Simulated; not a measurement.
# YZn (Fm-3m): phonons and vibrational spectra, part 2 of 2

The cell of YZn (Fm-3m) is at rest. What are its phonons? After the zone centre comes a 4×4×4 q mesh on a 12×12×12 k mesh.

DFT PBEsol, scalar-relativistic, plane waves, PAW; PAW set soft_1.

So far. Step 2 (Linear response at the zone centre): Before it was imposed, the acoustic sum rule was missed by 1.3e-4 eV/Å². Small misses are needed for a sound result but don't prove that mesh and cutoff are converged. The lowest optical mode is real, 156 cm⁻¹.

### 3. Phonons on a q mesh (continued)

The phonon density of states has structure finer than the step of the table below, so its rows give means over 10 cm⁻¹, whole bins alone (the curve runs from -71 to 175 cm⁻¹). Peaks (cm⁻¹: height): -63.0: 0.0357, 105.0: 0.0382, 129.0: 0.0673, 165.0: 0.119.

Tetrahedra on a 20×20×20 mesh, mean over bins of 2 cm-1. Interpolated from a 4×4×4 q mesh. Phonon density of states against wavenumber; means over each step:

wavenumber (cm⁻¹), phonon density of states (1/cm⁻¹/cell) and a bar:
```
      -60      0.031 ##########
      -50      0.022 #######
      -40      0.016 #####
      -30      0.011 ###
      -20      0.009 ##
      -10      0.008 ##
        0      0.007 ##
       10      0.007 ##
       20      0.008 ##
       30      0.009 ###
       40      0.011 ###
       50      0.014 ####
       60      0.017 #####
       70      0.019 ######
       80      0.021 #######
       90      0.024 ########
      100      0.032 ##########
      110      0.022 #######
      120      0.001 
      130      0.048 ################
      140      0.046 ###############
      150      0.064 #####################
      160      0.093 ##############################
      170      0.048 ###############
```

The partial phonon density of states has structure finer than the step of the table below, so its rows give means over 5 cm⁻¹, whole bins alone (the curve runs from -80.4 to 190 cm⁻¹). Peaks (cm⁻¹: height): Y -58.3: 0.0168, 48.8: 0.0125, 69.2: 0.0124, 127.1: 0.0445, 164.5: 0.0527; Zn -58.3: 0.0169, -43.0: 0.0142, 48.8: 0.0145, 70.9: 0.0170, 108.4: 0.0318, 164.5: 0.0501.

Phonopy on the run's constants, 17x17x17 mesh, Gaussian sigma 2.0 cm-1. Interpolated from a 4×4×4 q mesh. Partial phonon density of states against wavenumber; means over each step; values in 1/cm⁻¹/cell:

| wavenumber (cm⁻¹) | Y | Zn |
| --- | --- | --- |
| -75 | 3.3e-4 | 3.1e-4 |
| -70 | 0.00677 | 0.00635 |
| -65 | 0.0156 | 0.0151 |
| -60 | 0.0159 | 0.0160 |
| -55 | 0.0134 | 0.0137 |
| -50 | 0.00846 | 0.00879 |
| -45 | 0.0114 | 0.0117 |
| -40 | 0.0116 | 0.0119 |
| -35 | 0.00677 | 0.00696 |
| -30 | 0.00495 | 0.00485 |
| -25 | 0.00413 | 0.00410 |
| -20 | 0.00197 | 0.00168 |
| -15 | 0.00218 | 0.00199 |
| -10 | 0.00337 | 0.00343 |
| -5 | 0.00187 | 0.00203 |
| 0 | 0.00105 | 0.00113 |
| 5 | 0.00225 | 0.00236 |
| 10 | 0.00383 | 0.00384 |
| 15 | 0.00452 | 0.00485 |
| 20 | 0.00484 | 0.00522 |
| 25 | 0.00405 | 0.00434 |
| 30 | 0.00495 | 0.00520 |
| 35 | 0.00356 | 0.00374 |
| 40 | 0.00345 | 0.00377 |
| 45 | 0.00657 | 0.00752 |
| 50 | 0.0117 | 0.0137 |
| 55 | 0.00727 | 0.00898 |
| 60 | 0.00518 | 0.00648 |
| 65 | 0.00615 | 0.00762 |
| 70 | 0.0114 | 0.0156 |
| 75 | 0.00782 | 0.0116 |
| 80 | 0.00666 | 0.00998 |
| 85 | 0.00938 | 0.0155 |
| 90 | 0.00827 | 0.0160 |
| 95 | 0.00726 | 0.0163 |
| 100 | 0.00783 | 0.0231 |
| 105 | 0.00487 | 0.0279 |
| 110 | 0.00304 | 0.0261 |
| 115 | 4.2e-4 | 0.00544 |
| 120 | 0.00172 | 4.0e-4 |
| 125 | 0.0261 | 0.00251 |
| 130 | 0.0386 | 0.00745 |
| 135 | 0.0313 | 0.0126 |
| 140 | 0.0287 | 0.0159 |
| 145 | 0.0306 | 0.0211 |
| 150 | 0.0336 | 0.0272 |
| 155 | 0.0427 | 0.0391 |
| 160 | 0.0465 | 0.0432 |
| 165 | 0.0487 | 0.0467 |
| 170 | 0.0227 | 0.0239 |
| 175 | 0.00406 | 0.00464 |
| 180 | 1.4e-4 | 1.6e-4 |
| 185 | 0 | 0 |

Second derivatives of the energy by pair, one row for each kind of neighbour of each atom listed. Each entry sums the pair over the periodic images of the supercell that the q mesh stands for, and in a polar crystal it holds the long-range dipole part too. Force constants by pair, by row:

| atom | neighbour | distance (Å) | third of the trace (eV/Å²) | along the pair's line (eV/Å²) |
| --- | --- | --- | --- | --- |
| Y1 | itself | 0 | 4.523 | – |
| Y1 | Zn | 2.915 | -0.565 | -2.147 |
| Y1 | Y | 4.122 | -0.029 | -0.0208 |
| Y1 | Zn | 5.049 | 0.0271 | 0.0561 |
| Y1 | Y | 5.83 | -0.1084 | -0.3734 |
| Y1 | Zn | 6.518 | -0.0066 | -0.0098 |
| Y1 | Y | 7.14 | -0.0213 | -0.0556 |
| Zn2 | itself | 0 | 2.931 | – |
| Zn2 | Y | 2.915 | -0.565 | -2.147 |
| Zn2 | Zn | 4.122 | 0.0266 | -0.0524 |
| Zn2 | Y | 5.049 | 0.0271 | 0.0561 |
| Zn2 | Zn | 5.83 | 0.0034 | 0.0196 |
| Zn2 | Y | 6.518 | -0.0066 | -0.0098 |
| Zn2 | Zn | 7.14 | 0.0036 | 0.013 |

Symmetry leaves 8 wavevectors to solve. The lowest mode among them, the acoustic zeros apart, lies at q = (0.25, -0.5, -0.25) and is imaginary, 70.5i cm⁻¹, so the energy falls along it.

### 4. Another isotope

An isotope changes the mass and not the force constants, so no new electronic calculation is needed; the shifts show which modes move this element.

The same force constants with the mass of Zn changed from 65.380 to 67.925 u (phonopy, no LO-TO term). Both lists are sorted by frequency; levels can cross, so a row need not hold one and the same mode. Modes under 3 cm⁻¹ are left out. Isotope shifts, by row:

| q | rank | natural mass (cm⁻¹) | changed mass (cm⁻¹) |
| --- | --- | --- | --- |
| 0 0 0 | 4 | 155.6 | 153.9 |
| 0 0 0 | 5 | 155.6 | 153.9 |
| 0 0 0 | 6 | 155.6 | 153.9 |
| 0 0 0.25 | 1 | 68.07 | 67.41 |
| 0 0 0.25 | 2 | 68.07 | 67.41 |
| 0 0 0.25 | 3 | 70.61 | 69.91 |
| 0 0 0.25 | 4 | 144.7 | 143.3 |
| 0 0 0.25 | 5 | 144.7 | 143.3 |
| 0 0 0.25 | 6 | 147.8 | 146.5 |
| 0 0 -0.5 | 1 | 107.2 | 105.2 |
| 0 0 -0.5 | 2 | 107.2 | 105.2 |
| 0 0 -0.5 | 3 | 112.3 | 110.2 |
| 0 0 -0.5 | 4 | 120.3 | 120.3 |
| 0 0 -0.5 | 5 | 126 | 126 |
| 0 0 -0.5 | 6 | 126 | 126 |
| 0 0.25 0.25 | 1 | -41.43 | -41.05 |
| 0 0.25 0.25 | 2 | -41.43 | -41.05 |
| 0 0.25 0.25 | 3 | 105.2 | 103.7 |
| 0 0.25 0.25 | 4 | 133.1 | 132.6 |
| 0 0.25 0.25 | 5 | 159.3 | 157.7 |
| 0 0.25 0.25 | 6 | 159.3 | 157.7 |

A mode of this element alone would shift by -1.89 %. The highest zone-centre frequency without the field goes from 155.6 to 153.9 cm⁻¹ (-1.1 %). The product of the frequency ratios over all optical modes at Γ is 0.968; the product rule, (m/m′)^(3k/2) (M′/M)^(3/2) with k = 1 such atoms and M the mass of the cell, gives 0.968.

### 5. Summary of results

```
space group (within 0.01 Å)                             : Fm-3m
volume per atom                                         : 24.8 Å³
electronic character                                    : no gap on this mesh
highest optical mode at the zone centre (no LO-TO term) : 156 cm⁻¹
lowest optical zone-centre mode                         : 156 cm⁻¹
lowest mode on the q mesh (acoustic modes at Γ apart)   : -70.5 cm⁻¹
highest frequency on the path or at a solved wavevector : 175 cm⁻¹
imaginary modes on the 4×4×4 q mesh                     : yes
```

What this shows: Modes are clearly imaginary (beyond 10i cm⁻¹) at 4 of the 8 irreducible wavevectors, most at q = (0.25, -0.5, -0.25) (70.5i cm⁻¹), so this structure is not a minimum of the energy. The optical modes at Γ form one degenerate level at 156 cm⁻¹. With no gap, or one that is small against the smearing, the frequencies hang on the k mesh and the smearing, most of all near Kohn anomalies. The phonon runs are without spin polarisation, although the cell has an odd electron count. The PAW files were made for PBE and serve the other functionals too. These are harmonic frequencies at zero temperature: anharmonic shifts, linewidths and thermal expansion are left out.

Run time: 5.8 min on 4 threads of Arm Neoverse V1, shared host (DFPT phonons, PBEsol, YZn, 2 atoms, k-mesh 12×12×12, cutoff 420 eV, q-mesh 4×4×4).

[Logs are printed without paths, hosts, clocks, repeated set-up lines and the standing remarks that a program may print on its own settings, such as how far it seeks lower states.]

[Hosts, paths, dates, database ids (printed as entryN), source tags and the programs' standing remarks are cut or masked in the printed files.]
